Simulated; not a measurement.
# Os (P6_3/mmc, 2 atoms in the cell): phonons up a ladder of methods

Which level is worth its cost for the vibrations of Os (P6_3/mmc, 2 atoms in the cell)?

Program: an electronic-structure code. Level of theory: DFT PBEsol, scalar-relativistic, plane waves, PAW, in the first sound run; inputs show where later runs differ. Results are calculated unless marked as measured.

### 1. Set-up

The structure is hexagonal, space group P6_3/mmc (No. 194). Conventional cell: a = 2.734 Å, b = 2.734 Å, c = 4.320 Å, α = 90.00°, β = 90.00°, γ = 120.00°. Nearest to Os lie 12 Os at 2.68 to 2.73 Å.

Coordinates:

```cif
data_structure
_symmetry_space_group_name_H-M 'P 1'
_symmetry_Int_Tables_number 1
_cell_length_a 2.7341
_cell_length_b 2.7341
_cell_length_c 4.3197
_cell_angle_alpha 90.000
_cell_angle_beta 90.000
_cell_angle_gamma 120.000
_cell_volume 27.96
loop_
_atom_site_label
_atom_site_type_symbol
_atom_site_fract_x
_atom_site_fract_y
_atom_site_fract_z
_atom_site_occupancy
Os1 Os 0.33333 0.66667 0.25000 1
Os2 Os 0.66667 0.33333 0.75000 1
```

### 2. Relaxation

Harmonic phonons are second derivatives at a point where the forces vanish, and they are wanted at zero stress, so atoms and cell are relaxed first.

The input, input.yaml:

```yaml
crystal:
  lattice:
    - [2.7341, 0.0, 0.0]
    - [-1.36705, 2.3678000565, 0.0]
    - [0.0, 0.0, 4.3197]
  atoms:
    - { symbol: Os, position: [0.3333333333, 0.6666666667, 0.25] }
    - { symbol: Os, position: [0.6666666667, 0.3333333333, 0.75] }
kpoints:
  mp_grid: { grid: [18, 18, 10] }
hamiltonian:
  xc: pbesol
scf:
  occupations: { method: gaussian, width: 0.1 }
output:
  forces: true
  stress: true
  eigenvalues: true
relax:
  adjacent_minimum: "off"
  f_tol: 0.005
  max_steps: 80
  cell: { stress_tol: 0.05 }
```

Run with:

```console
dft run input.yaml --threads 4 --pin off --max-ram 16384MiB --backend cpu --events-out ev --progress --plain --runs-dir out
```

Numbers of over 12 decimals in the logs are rounded to 6 here.

What it wrote:

```text
Engine: dft, aarch64-unknown-linux-gnu
Pseudopotentials: kind: paw
Pseudopotential: Os, paw, valence charge 16, recommended cutoff 420 eV (normal), Os.paw
Functional definition: PBEsol
  exchange = pbesol_x
  correlation = pbesol_c
Crystal: 2 atoms, lattice volume = 27.965 Å³
Basis set: ecut = 420 eV, 537 PW (Γ), exchange–correlation on 40×40×60 points (8 copies of the dense FFT grid, shifted against one another)
Bands: 20, of which v1, the nominal top of the filled ones, is band 16 counted from 1 (15 counted from 0)
Symmetry: 24 space group operations
Space group: P63/mmc (ITA 194), of the structure as read, at distance tolerance 3.0e-5 Å
k-points: 222 of 3240
Non-local potential: Os, projectors of the file, l = 0: 3, l = 1: 2, l = 2: 2, l = 3: 1
PAW form: soft (Blöchl's): semilocal exchange-correlation on the pseudo side does not see the compensation charge
PAW frozen core: Os, regenerated for the run's functional, and the local potential with it (the file was generated under x = pbe(κ = 0.804, μ = 0.219515), c = pbe(β = 0.066725))
PAW one-centre angular grid: Os, 590 points (default); XC on 64 Gauss nodes
Initial density: superposition of atomic densities (neutral atoms: chi_scale 0, normalization atom), corrected by the library's trained network
Initial wavefunctions: pseudopotential atomic-orbital guess
Functional: x = pbesol(κ = 0.804, μ = 0.123457), c = pbesol(β = 0.046)
SCF iter   1: F=—  HF=-22502.118980 eV  |F-HF|=—  |Δ(HF+E_count)|=         —  Δρ=1.07e-2  dr2=1.50e-2  ethr=1.77e-3  ⟨swp⟩=4.6  Hψ=17261  notcnv=0
preconditioner: auto → none  [metal: Δε(μ)=0.009 eV  Ē_g=6.896 eV  σ=0.100 eV  W_gap=0.05  n_scr=8 (ndim 8)  ℏωp=28.1 eV  f_vac=0.000  D(μ)=1.52/eV (n_scr^D=22)  sad-step TF]
SCF iter   2: F=—  HF=-22502.118432 eV  |F-HF|=—  |Δ(HF+E_count)|=   5.48e-4  Δρ=6.08e-3  dr2=4.67e-3  ethr=4.70e-5  ⟨swp⟩=1.1  Hψ=6362  notcnv=0
SCF iter   3: F=—  HF=-22502.118205 eV  |F-HF|=—  |Δ(HF+E_count)|=   2.27e-4  Δρ=3.03e-4  dr2=1.62e-5  ethr=1.46e-5  ⟨swp⟩=2.0  Hψ=6066  notcnv=0
SCF iter   4: F=—  HF=-22502.118223 eV  |F-HF|=—  |Δ(HF+E_count)|=   1.86e-5  Δρ=4.98e-5  dr2=5.60e-7  ethr=5.05e-8  ⟨swp⟩=2.0  Hψ=6298  notcnv=0
iter 5 did not close the SCF: its close was put off for the readings that it lacked (scf_convergence_deferred on its scf_iter line)
SCF iter   5: F=-22502.118223 eV  HF=-22502.118223 eV  |F-HF|=4.65e-9  |Δ(HF+E_count)|=   1.54e-7  Δρ=6.68e-6  dr2=8.84e-9  ethr=1.75e-9  ⟨swp⟩=2.0  Hψ=6176  notcnv=0
SCF iter   6: F=-22502.118223 eV  HF=-22502.118223 eV  |F-HF|=1.24e-10  |Δ(HF+E_count)|=   1.89e-9  Δρ=1.16e-6  dr2=2.22e-10  ethr=2.76e-11  ⟨swp⟩=2.7  Hψ=13805  notcnv=0
SCF 1 converged in 6 iterations: F = -22502.118223 eV  dr2 = 2.22e-10
  greatest PAW one-centre occupation: 1.000 electrons in one spin orbital (limit 2), on the Os atom at site 1 (counted from 0), in its partial waves of l = 0
relax step   1: F+E_penalty+E_count = -22502.11822333 eV  Δ(F+E_penalty+E_count) = +0.000e0 eV  max|allowed force component| = 1.434e-16 eV/Å  Δτ_max = 0.0000 Å  P = -2.759 GPa  Ω = 27.965 Å³  (6 SCF iters, dr2 threshold 1.00e-7 eV, accepted)
Crystal: 2 atoms, lattice volume = 27.400 Å³
Initial density: handed on by an earlier stage of this run
Initial wavefunctions: those handed on with the density
iter 1 solved again at ethr=2.35e-7 eV; its pass at ethr=3.10e-3 eV (dr2=7.53e-5 eV) is discarded
SCF iter   1: F=—  HF=-22502.112660 eV  |F-HF|=—  |Δ(HF+E_count)|=         —  Δρ=8.84e-4  dr2=7.90e-5  ethr=2.35e-7  ⟨swp⟩=2.4  Hψ=26086  notcnv=0
preconditioner: auto → none  [metal: Δε(μ)=0.022 eV  Ē_g=7.059 eV  σ=0.100 eV  W_gap=0.12  n_scr=8 (ndim 8)  ℏωp=28.4 eV  f_vac=0.000  D(μ)=1.43/eV (n_scr^D=22)]
SCF iter   2: F=—  HF=-22502.112712 eV  |F-HF|=—  |Δ(HF+E_count)|=   5.21e-5  Δρ=4.19e-4  dr2=1.57e-5  ethr=2.35e-7  ⟨swp⟩=1.0  Hψ=4440  notcnv=0
iter 3 did not close the SCF: its close was put off for the readings that it lacked (scf_convergence_deferred on its scf_iter line)
SCF iter   3: F=-22502.112726 eV  HF=-22502.112726 eV  |F-HF|=9.89e-8  |Δ(HF+E_count)|=   1.34e-5  Δρ=2.85e-5  dr2=1.70e-7  ethr=4.92e-8  ⟨swp⟩=1.0  Hψ=4490  notcnv=0
iter 4 did not close the SCF: its close was put off for the readings that it lacked (scf_convergence_deferred on its scf_iter line)
SCF iter   4: F=-22502.112726 eV  HF=-22502.112726 eV  |F-HF|=1.51e-9  |Δ(HF+E_count)|=   2.47e-8  Δρ=6.11e-6  dr2=2.09e-9  ethr=5.32e-10  ⟨swp⟩=2.0  Hψ=7539  notcnv=0
iter 5 did not close the SCF: its close was put off for the readings that it lacked (scf_convergence_deferred on its scf_iter line)
SCF iter   5: F=-22502.112726 eV  HF=-22502.112726 eV  |F-HF|=1.09e-11  |Δ(HF+E_count)|=   1.65e-9  Δρ=1.02e-6  dr2=7.55e-11  ethr=6.53e-12  ⟨swp⟩=2.1  Hψ=7814  notcnv=0
SCF iter   6: F=-22502.112726 eV  HF=-22502.112726 eV  |F-HF|=7.28e-12  |Δ(HF+E_count)|=  3.64e-12  Δρ=8.55e-8  dr2=1.13e-12  ethr=1.00e-12  ⟨swp⟩=1.0  Hψ=9768  notcnv=0
SCF 2 converged in 6 iterations: F = -22502.112726 eV  dr2 = 1.13e-12
relax step   2: F+E_penalty+E_count = -22502.11272561 eV  Δ(F+E_penalty+E_count) = +5.498e-3 eV  max|allowed force component| = 2.267e-16 eV/Å  Δτ_max = 0.0000 Å  P = +6.144 GPa  Ω = 27.400 Å³  energy of the carried Pulay correction = +2.561e-4 eV  (6 SCF iters, dr2 threshold 2.00e-7 eV, rejected (line search))
Crystal: 2 atoms, lattice volume = 27.788 Å³
iter 1 solved again at ethr=1.14e-7 eV; its pass at ethr=3.10e-3 eV (dr2=3.64e-5 eV) is discarded
SCF iter   1: F=—  HF=-22502.119864 eV  |F-HF|=—  |Δ(HF+E_count)|=         —  Δρ=6.08e-4  dr2=3.80e-5  ethr=1.14e-7  ⟨swp⟩=2.1  Hψ=26232  notcnv=0
preconditioner: auto → none  [metal: Δε(μ)=0.020 eV  Ē_g=6.929 eV  σ=0.100 eV  W_gap=0.11  n_scr=8 (ndim 8)  ℏωp=28.2 eV  f_vac=0.000  D(μ)=1.48/eV (n_scr^D=22)]
SCF iter   2: F=—  HF=-22502.119899 eV  |F-HF|=—  |Δ(HF+E_count)|=   3.44e-5  Δρ=2.88e-4  dr2=7.58e-6  ethr=1.14e-7  ⟨swp⟩=1.0  Hψ=4440  notcnv=0
SCF iter   3: F=—  HF=-22502.119904 eV  |F-HF|=—  |Δ(HF+E_count)|=   5.15e-6  Δρ=2.14e-5  dr2=1.00e-7  ethr=2.37e-8  ⟨swp⟩=1.0  Hψ=4440  notcnv=0
SCF iter   4: F=—  HF=-22502.119905 eV  |F-HF|=—  |Δ(HF+E_count)|=   1.15e-6  Δρ=4.08e-6  dr2=9.00e-10  ethr=3.13e-10  ⟨swp⟩=2.0  Hψ=7594  notcnv=0
SCF iter   5: F=—  HF=-22502.119905 eV  |F-HF|=—  |Δ(HF+E_count)|=  9.71e-10  Δρ=8.25e-7  dr2=4.39e-11  ethr=2.81e-12  ⟨swp⟩=2.2  Hψ=7898  notcnv=0
SCF iter   6: F=-22502.119905 eV  HF=-22502.119905 eV  |F-HF|=0.00e0  |Δ(HF+E_count)|=  1.09e-11  Δρ=7.16e-8  dr2=7.27e-13  ethr=1.00e-12  ⟨swp⟩=5.0  Hψ=17787  notcnv=0
SCF 3 converged in 6 iterations: F = -22502.119905 eV  dr2 = 7.27e-13
relax step   3: F+E_penalty+E_count = -22502.11990502 eV  Δ(F+E_penalty+E_count) = -1.682e-3 eV  max|allowed force component| = 4.348e-16 eV/Å  Δτ_max = 0.0000 Å  P = -0.074 GPa  Ω = 27.788 Å³  energy of the carried Pulay correction = +7.991e-5 eV  (6 SCF iters, accepted)
[...]
relax step   4: F+E_penalty+E_count = -22502.11990843 eV  Δ(F+E_penalty+E_count) = -3.414e-6 eV  max|allowed force component| = 3.747e-16 eV/Å  Δτ_max = 0.0000 Å  P = +0.001 GPa  Ω = 27.783 Å³  energy of the carried Pulay correction = +8.212e-5 eV  (6 SCF iters, dr2 threshold 1.72e-8 eV, accepted)
Initial wavefunctions: pseudopotential atomic-orbital guess (no wavefunctions were taken with the density)
iter 1 solved again at ethr=7.72e-9 eV; its pass at ethr=3.10e-3 eV (dr2=2.47e-6 eV) is discarded
SCF iter   1: F=—  HF=-22502.119803 eV  |F-HF|=—  |Δ(HF+E_count)|=         —  Δρ=1.98e-5  dr2=1.71e-8  ethr=7.72e-9  ⟨swp⟩=3.5  Hψ=31321  notcnv=0
SCF iter   2: F=—  HF=-22502.119821 eV  |F-HF|=—  |Δ(HF+E_count)|=   1.80e-5  Δρ=9.26e-6  dr2=3.32e-9  ethr=5.33e-11  ⟨swp⟩=2.4  Hψ=7676  notcnv=0
SCF iter   3: F=—  HF=-22502.119821 eV  |F-HF|=—  |Δ(HF+E_count)|=  2.58e-10  Δρ=7.10e-7  dr2=3.48e-11  ethr=1.04e-11  ⟨swp⟩=2.8  Hψ=7211  notcnv=0
iter 4 did not close the SCF: its close was put off for the readings that it lacked (scf_convergence_deferred on its scf_iter line)
SCF iter   4: F=-22502.119821 eV  HF=-22502.119821 eV  |F-HF|=7.28e-12  |Δ(HF+E_count)|=  1.09e-11  Δρ=1.66e-7  dr2=1.62e-12  ethr=1.00e-12  ⟨swp⟩=1.0  Hψ=4440  notcnv=0
iter 5 did not close the SCF: its close was put off for the readings that it lacked (scf_convergence_deferred on its scf_iter line)
SCF iter   5: F=-22502.119821 eV  HF=-22502.119821 eV  |F-HF|=7.28e-12  |Δ(HF+E_count)|=  7.28e-12  Δρ=1.66e-8  dr2=5.45e-14  ethr=1.00e-12  ⟨swp⟩=1.0  Hψ=4440  notcnv=0
iter 6 did not close the SCF: its close was put off for the readings that it lacked (scf_convergence_deferred on its scf_iter line)
SCF iter   6: F=-22502.119821 eV  HF=-22502.119821 eV  |F-HF|=3.64e-12  |Δ(HF+E_count)|=  3.64e-12  Δρ=2.66e-9  dr2=3.55e-16  ethr=1.00e-12  ⟨swp⟩=1.0  Hψ=4440  notcnv=0
iter 7 did not close the SCF: its close was put off for the readings that it lacked (scf_convergence_deferred on its scf_iter line)
SCF iter   7: F=-22502.119821 eV  HF=-22502.119821 eV  |F-HF|=0.00e0  |Δ(HF+E_count)|=  3.64e-12  Δρ=1.15e-9  dr2=2.55e-16  ethr=1.00e-12  ⟨swp⟩=1.0  Hψ=4440  notcnv=0
SCF iter   8: F=-22502.119821 eV  HF=-22502.119821 eV  |F-HF|=0.00e0  |Δ(HF+E_count)|=    0.00e0  Δρ=1.64e-10  dr2=3.69e-18  ethr=1.00e-12  ⟨swp⟩=2.0  Hψ=10690  notcnv=0
SCF 5 converged in 8 iterations: F = -22502.119821 eV  dr2 = 3.69e-18
relax step   5: F+E_penalty+E_count = -22502.11982061 eV  Δ(F+E_penalty+E_count) = +8.782e-5 eV  max|allowed force component| = 3.978e-16 eV/Å  Δτ_max = 0.0000 Å  P = +0.007 GPa  Ω = 27.783 Å³  stress off target by 7.24e-3 GPa  SCF on the basis re-selected at this cell (its energy is not comparable with the rows above)  (8 SCF iters)
basis re-selected at this cell: Δ(F+E_penalty+E_count) = +8.782e-5 eV, ΔP = +0.005 GPa vs the last step (what re-selecting the basis moved, of the pressure what is left beyond the Pulay correction that the steps carried, after the strain that the cell walked since its last selection, with what the two solves' SCF thresholds leave and, on support functions, any second-order correction that the steps lacked; it is no m [...]
SCF converged after 8 iterations
Free energy (F): -22502.119821 eV
Harris-Foulkes:  -22502.119821 eV  (|F-HF|=0.00e0)
Internal energy: -22502.112414 eV  (E = F + TS)
E sigma→0 (E₀):  -22502.116117 eV
Entropy (-TS):   -0.007407 eV (-3.703 meV/atom)
Fermi energy:    26.055629 eV
--- Per-component energies (eV) ---
  E_band       = -128.983554
  E_kinetic    = 1124.870416
  E_local      = -1557.927092  (includes V_loc(G=0)·N_el)
  E_nonlocal   = 2.743048
  E_hartree    = 646.866514
  E_xc         = -530.940874
  E_vxc        = -568.158201  (∫ρ·V_xc dr)
  E_paw        = -17759.956364  (= ΣΔE_a)
  E_vpaw       = -424.244595  (= ΣTr[D̂ρ^β])
  E_aug_tail   = -0.000159  (compensation charges beyond the density's cutoff)
  E_ewald      = -4428.263770
  E_core_change = 0.495866  (= ΣΔE_core)
  E_smearing   = -0.007407  (= −TS)
  E_closure    = -0.000000  (closes the sum)
  Σ components = -22502.119821   (vs F -22502.119821, Δ=0.00e0)
--- Forces (eV/Å), atoms counted from 1 ---
  atom   1  Os     0.00000000    -0.00000000    -0.00000000
  atom   2  Os    -0.00000000     0.00000000     0.00000000
  max |Σ_I F_I| component: 0.00e0 eV/Å
--- Stress (GPa, compression-positive) ---
        0.006241      -0.000000       0.000000
       -0.000000       0.006241      -0.000000
        0.000000      -0.000000       0.007238
  P = ⅓ Tr σ = 0.0066 GPa (0.066 kbar)
--- Band table (eV; the first three rows and the last of 222) ---
  k-point 0: bands = [... 12 lower, 23.2094, 23.8135, 23.8135, 24.4910, 24.4910, 26.0461, 27.7779, 27.7779]
  k-point 1: bands = [... 12 lower, 23.1351, 23.7298, 23.7298, 24.6846, 24.6846, 25.6308, 27.7965, 27.7965]
  k-point 2: bands = [... 12 lower, 22.9338, 23.5131, 23.5131, 24.6620, 25.1568, 25.1568, 27.8059, 27.8059]
  k-point 221: bands = [... 12 lower, 22.5854, 22.5854, 24.6692, 24.6692, 27.7170, 27.7170, 34.4674, 34.4674]
--- Relaxed structure (4 steps of the walk, 3 accepted, 1 SCFs on fresh bases) ---
  F+E_penalty+E_count = -22502.11982061 eV   max|allowed force component| = 3.978e-16 eV/Å   (the final SCF, on the basis selected at the relaxed cell)
  cell:  # Å, volume = 27.7826 Å³
    - [2.727213, 0, 0]
    - [-1.363607, 2.361836, 0]
    - [0, 0, 4.313245]
  atoms:
    - { symbol: Os, position: [0.333333, 0.666667, 0.25] }
    - { symbol: Os, position: [0.666667, 0.333333, 0.750000] }
```

Run time: 13 s. Hardware: 4 threads of Arm Neoverse N1, shared host; peak memory 0.41 GiB.

The steps of the relaxation:

```csv
step,energy less that of the first step (eV),largest force component (eV/Å),pressure (GPa),volume (Å³)
1,0.0000,0.0000,-2.76,27.96
2,0.0055,0.0000,6.14,27.40
3,-0.0017,0.0000,-0.07,27.79
4,-0.0017,0.0000,0.00,27.78
5*,-0.0016,0.0000,0.01,27.78
```

Relaxation steps marked * repeat the geometry before them on a plane-wave basis chosen anew for their cell, so energy and pressure can jump there. Relaxation step 2 was tried and not accepted.

Forces are held to the 24 operations that the run works with; a distortion that breaks them can't arise in this run.

```csv
"conventional cell, symmetrised",before,after,change
a (Å),2.734,2.727,-0.3 %
b (Å),2.734,2.727,-0.3 %
c (Å),4.320,4.313,-0.1 %
volume (Å³/atom),13.98,13.89,-0.7 %
```

Final coordinates:

```
Os
1.0
     2.72721    0.00000    0.00000
    -1.36361    2.36184    0.00000
     0.00000    0.00000    4.31324
Os
2
Cartesian
  0.0000 1.5746 1.0783
  1.3636 0.7873 3.2349
```

This step gave:

| Property | Result |
| --- | --- |
| pressure | 0.006573 GPa |
| volume per atom | 13.89 Å³ |
| gap on the k-mesh | 0 eV |

In this step the volume went from 13.98 to 13.89 Å³/atom.

### 3. Relaxing to small forces for the phonons

Phonons need a cell at rest on their own settings, so the relaxation is repeated with tight tolerances on forces and stress, using the mesh and the filling of the phonon run that follows.

The input, input.yaml:

```yaml
crystal:
  lattice:
    - [2.7272132493, 0.0, 0.0]
    - [-1.3636066246, 2.3618359554, 0.0]
    - [0.0, 0.0, 4.3132446887]
  atoms:
    - { symbol: Os, position: [0.3333333333, 0.6666666667, 0.25] }
    - { symbol: Os, position: [0.6666666667, 0.3333333333, 0.75] }
kpoints:
  mp_grid: { grid: [18, 18, 12] }
hamiltonian:
  xc: pbesol
scf:
  occupations: { method: methfessel_paxton, width: 0.2 }
output:
  forces: true
  stress: true
  eigenvalues: true
relax:
  adjacent_minimum: "off"
  f_tol: 0.001
  max_steps: 60
  cell: { stress_tol: 0.01 }
```

What it wrote:

```text
[...]
Crystal: 2 atoms, lattice volume = 27.783 Å³
Basis set: ecut = 420 eV, 537 PW (Γ), exchange–correlation on 40×40×60 points (8 copies of the dense FFT grid, shifted against one another)
Bands: 20, of which v1, the nominal top of the filled ones, is band 16 counted from 1 (15 counted from 0)
Symmetry: 24 space group operations
[...]
k-points: 259 of 3888
[...]
k-point 258: bands = [... 12 lower, 22.5886, 22.5886, 24.6738, 24.6738, 27.7159, 27.7159, 34.4679, 34.4679]
--- Relaxed structure (3 steps of the walk, 2 accepted, 1 SCFs on fresh bases) ---
[...]
cell:  # Å, volume = 27.7802 Å³
    - [2.727830, -2.88740490604402e-11, 0]
    - [-1.363915, 2.362370, 0]
    - [0, 0, 4.310920]
  atoms:
    - { symbol: Os, position: [0.333333, 0.666667, 0.250000] }
    - { symbol: Os, position: [0.666667, 0.333333, 0.750000] }
[key lines of the parts left out:]
SCF converged after 4 iterations
Free energy (F): -22502.119388 eV
Fermi energy:    26.061484 eV
P = ⅓ Tr σ = -0.0004 GPa (-0.004 kbar)
```

Elapsed: 12 s, on 4 threads; peak memory 0.42 GiB; 42 s of CPU time.

Little changed from the start: no atom moved by 0.005 Å and no cell edge by 0.1 %.

This step gave:

| Quantity | Value |
| --- | --- |
| pressure | -3.97e-4 GPa |

The forces vanish by symmetry and the pressure is 0.000 GPa, within the tolerances set. The cell now holds 13.89 Å³/atom.

(Continued in part 2 of 3.)

[Logs are printed without paths, hosts, clocks, repeated set-up lines and the standing remarks that a program may print on its own settings, such as how far it seeks lower states.]

[Hosts, paths, dates, database ids (printed as entryN), source tags and the programs' standing remarks are cut or masked in the printed files.]
